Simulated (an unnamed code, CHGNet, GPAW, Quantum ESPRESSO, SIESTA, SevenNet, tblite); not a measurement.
# GPAW on P3N5 (Imm2) (96 atoms): settings against a plane-wave reference, part 2 of 2

Wanted: GPAW inputs and outputs for P3N5 (Imm2) (96 atoms), checked against a plane-wave reference.

Program: GPAW 26.7.0; the method stands at each step. Banners, paths, timers and routine set-up lines are dropped from the logs unmarked, and long logs keep their key lines alone; longer cuts are marked.

So far. Step 3 (PBE, LCAO sz(dzp), h 0.18 Å): Against the first run (21 %), the force difference from the reference is 118 %, with 384 basis functions against 1248: the smaller basis costs accuracy. Step 4 (PBE, grid h 0.2 Å): Against the first run (21 %), the force difference from the reference is 8.0 % (20 SCF steps against 10).

## (5) PBE, LCAO dzp, h 0.28 Å

Method: Kohn-Sham DFT, PBE, PAW, atomic orbitals (dzp).

run.py

```python
import numpy as np
from ase.io import read
from gpaw import GPAW, FermiDirac

atoms = read("structure.xyz")
atoms.calc = GPAW(
    mode="lcao",
    basis="dzp",
    h=0.28,
    xc="PBE",
    kpts={"size": (1, 1, 1), "gamma": True},
    occupations=FermiDirac(0.05),
    maxiter=200,
    symmetry={"point_group": False},
    txt="gpaw.txt",
)
energy = atoms.get_potential_energy(force_consistent=True)
forces = atoms.get_forces()
print(f"energy {energy:.6f} eV")
print("forces (eV/A)")
for i, (a, f) in enumerate(zip(atoms, forces)):
    print(f"{i:4d} {a.symbol:2s} {f[0]:10.5f} {f[1]:10.5f} {f[2]:10.5f}")
print(f"Fermi level {atoms.calc.get_fermi_level():.4f} eV")
for k in range(len(atoms.calc.get_ibz_k_points())):
    for s in range(atoms.calc.get_number_of_spins()):
        e = atoms.calc.get_eigenvalues(kpt=k, spin=s)
        n = np.searchsorted(e, atoms.calc.get_fermi_level())
        print(f"k {k} spin {s} levels about the Fermi level:", np.round(e[max(n - 6, 0):n], 4).tolist(), "|", np.round(e[n:n + 6], 4).tolist())
```

structure.xyz

```xyz
96
Lattice="7.83930 0.00000 0.00000 0.00000 12.87210 0.00000 0.00000 0.00000 8.80060" Properties=species:S:1:pos:R:3 pbc="T T T"
[... 96 atom lines left out: the same atoms as in the first run ...]
```

Started as:

```console
> OMP_NUM_THREADS=1 python run.py > output.txt
```

The program printed:

```text
energy -566.460314 eV
forces (eV/A)
   0 P     1.28760   -1.62420    2.59930
   1 P    -0.56887    0.96292    3.12176
   2 P    -0.79509   -2.45247    2.16273
   3 P     0.44880    0.23886    2.80367
   4 P    -1.20003   -1.60147   -0.85511
   5 P     1.97023    0.22724    3.35091
[...]
93 N     0.68336    3.67854   -1.57297
  94 N    -2.27938    0.32988   -1.30883
  95 N    -0.79686    5.84854   -1.11042
Fermi level 10.4642 eV
k 0 spin 0 levels about the Fermi level: [8.4339, 8.5051, 8.5814, 8.7404, 8.8554, 9.2756] | [11.7055, 11.8806, 11.9206, 11.9434, 12.1074, 12.1905]
```

gpaw.txt:

```text
Input parameters:
  mode=LCAO(),
  basis={'default': 'dzp'},
  h=0.28,
  kpts=MonkhorstPack(size=(1, 1, 1), gamma=True),
  maxiter=200,
  occupations=Occupations(name='fermi-dirac', width=0.05, fixmagmom=False),
[... lines left out ...]
  Fermi-Dirac:
[... lines left out ...]
convergence criteria:
- Maximum [total energy] change in last 3 cyles: 0.0005 eV / valence electron
[... lines left out ...]
Converged in 10 steps
[... lines left out ...]
  Free energy:    -566.460314
[... lines left out ...]
Fermi level: 10.464
[... lines left out ...]
|        ... |               |           |
|        291 |        15.868 |     0.000 |
Gap: 2.430 eV
Transition (v -> c):
  (s=0, k=0, n=239, [0.00, 0.00, 0.00]) -> (s=0, k=0, n=240, [0.00, 0.00, 0.00])
No difference between direct/indirect transitions
```

Compared with the plane-wave run:

* r.m.s. force component: 2.032 eV/Å
* r.m.s. difference of force components: 1638 meV/Å
* longest difference of force vectors: 5231 meV/Å
* force difference over r.m.s. force: 124.9 %
* slope of forces against the reference's: 0.9197
* correlation of force components: 0.5965
* gap (highest filled to lowest empty level): 2.43 eV
* gap difference: -0.112 eV
* energy less the same-level run's: 888.3 meV/atom
* r.m.s. force difference from the same-level run: 1607 meV/Å

This is a coarse setting, run to see what it loses.

Against the first run (21 %), the force difference from the reference is 125 %: the grid matters here.

The difference per atom is largest on N (3.4 eV/Å on average, against 0.35 on P). The forces add up to 65 eV/Å instead of zero, usually a sign of too coarse a grid.

## (6) The ladder

Differences are against the plane-wave reference, forces as r.m.s. over components; share is that over the reference's r.m.s. force, slope the least-squares factor from reference forces to these. Total energies of different programs have different zeros and aren't compared.

```csv
run,"Δ force, r.m.s. (meV/Å)",share (%),slope,Δ gap (eV),cores
reference,-,-,-,-,4
"GPAW PBE, LCAO dzp, h 0.18 Å",277,21.1,1.065,-0.0904,2
"GPAW PBE, LCAO sz(dzp), h 0.18 Å (coarse)",1546,118,1.248,0.242,1
"GPAW PBE, grid h 0.2 Å",105,8.02,1.016,0.0024,2
"GPAW PBE, LCAO dzp, h 0.28 Å (coarse)",1638,125,0.920,-0.112,1
```

Rows marked coarse were listed beforehand as settings not expected to be converged; some can still land near the reference.

Within one program, basis, potentials and functional, energies share a zero. Each run against its twin at the usual cutoff or grid and solver:

```csv
run,twin,Δ energy (meV/atom),"Δ force, r.m.s. (meV/Å)"
"GPAW PBE, LCAO dzp, h 0.28 Å","LCAO dzp, h 0.18 Å",888,1607
```

## (7) Results

```yaml
nearest_in_forces: GPAW PBE, grid h 0.2 Å, 8.0 %
```

What this shows: PBE on plane waves or a grid with other potentials, cutoffs or grids, coarse settings apart, differs from the reference by 8.0 % (GPAW PBE, grid h 0.2 Å) of the r.m.s. force; potentials, valence shells or grid differ, and the table alone doesn't part them. The PBE run in local orbitals, coarse settings apart, differs by 21 % (GPAW PBE, LCAO dzp, h 0.18 Å); basis, grid and potentials can all enter. Runs with settings chosen to be coarse differ by 118 % (GPAW PBE, LCAO sz(dzp), h 0.18 Å) to 125 % (GPAW PBE, LCAO dzp, h 0.28 Å), their programs' other errors included. At the same functional, gaps differ from the reference's 2.54 eV by between -0.11 and +0.24 eV. These are spacings on the run's k-points, which needn't hold the band edges. The reference's stress is far from hydrostatic: its diagonal is 14.1, 7.7, 2.2 GPa, compression counted positive. The reference's pressure of 8.0 GPa belongs to a cell and atoms that aren't relaxed at this level. The electronic-structure runs sample only Γ, in a cell whose shortest periodic width is 8 Å.

[Also dropped from logs without a mark: logging warnings of Python, and SIESTA's first energy breakdown and zero terms.]

[Logs are printed without paths, hosts, clocks, repeated set-up lines and the standing remarks that a program may print on its own settings, such as how far it seeks lower states.]

[Hosts, paths, dates, database ids (printed as entryN), source tags and the programs' standing remarks are cut or masked in the printed files.]

[This study's Quantum ESPRESSO runs used version 7.5.]
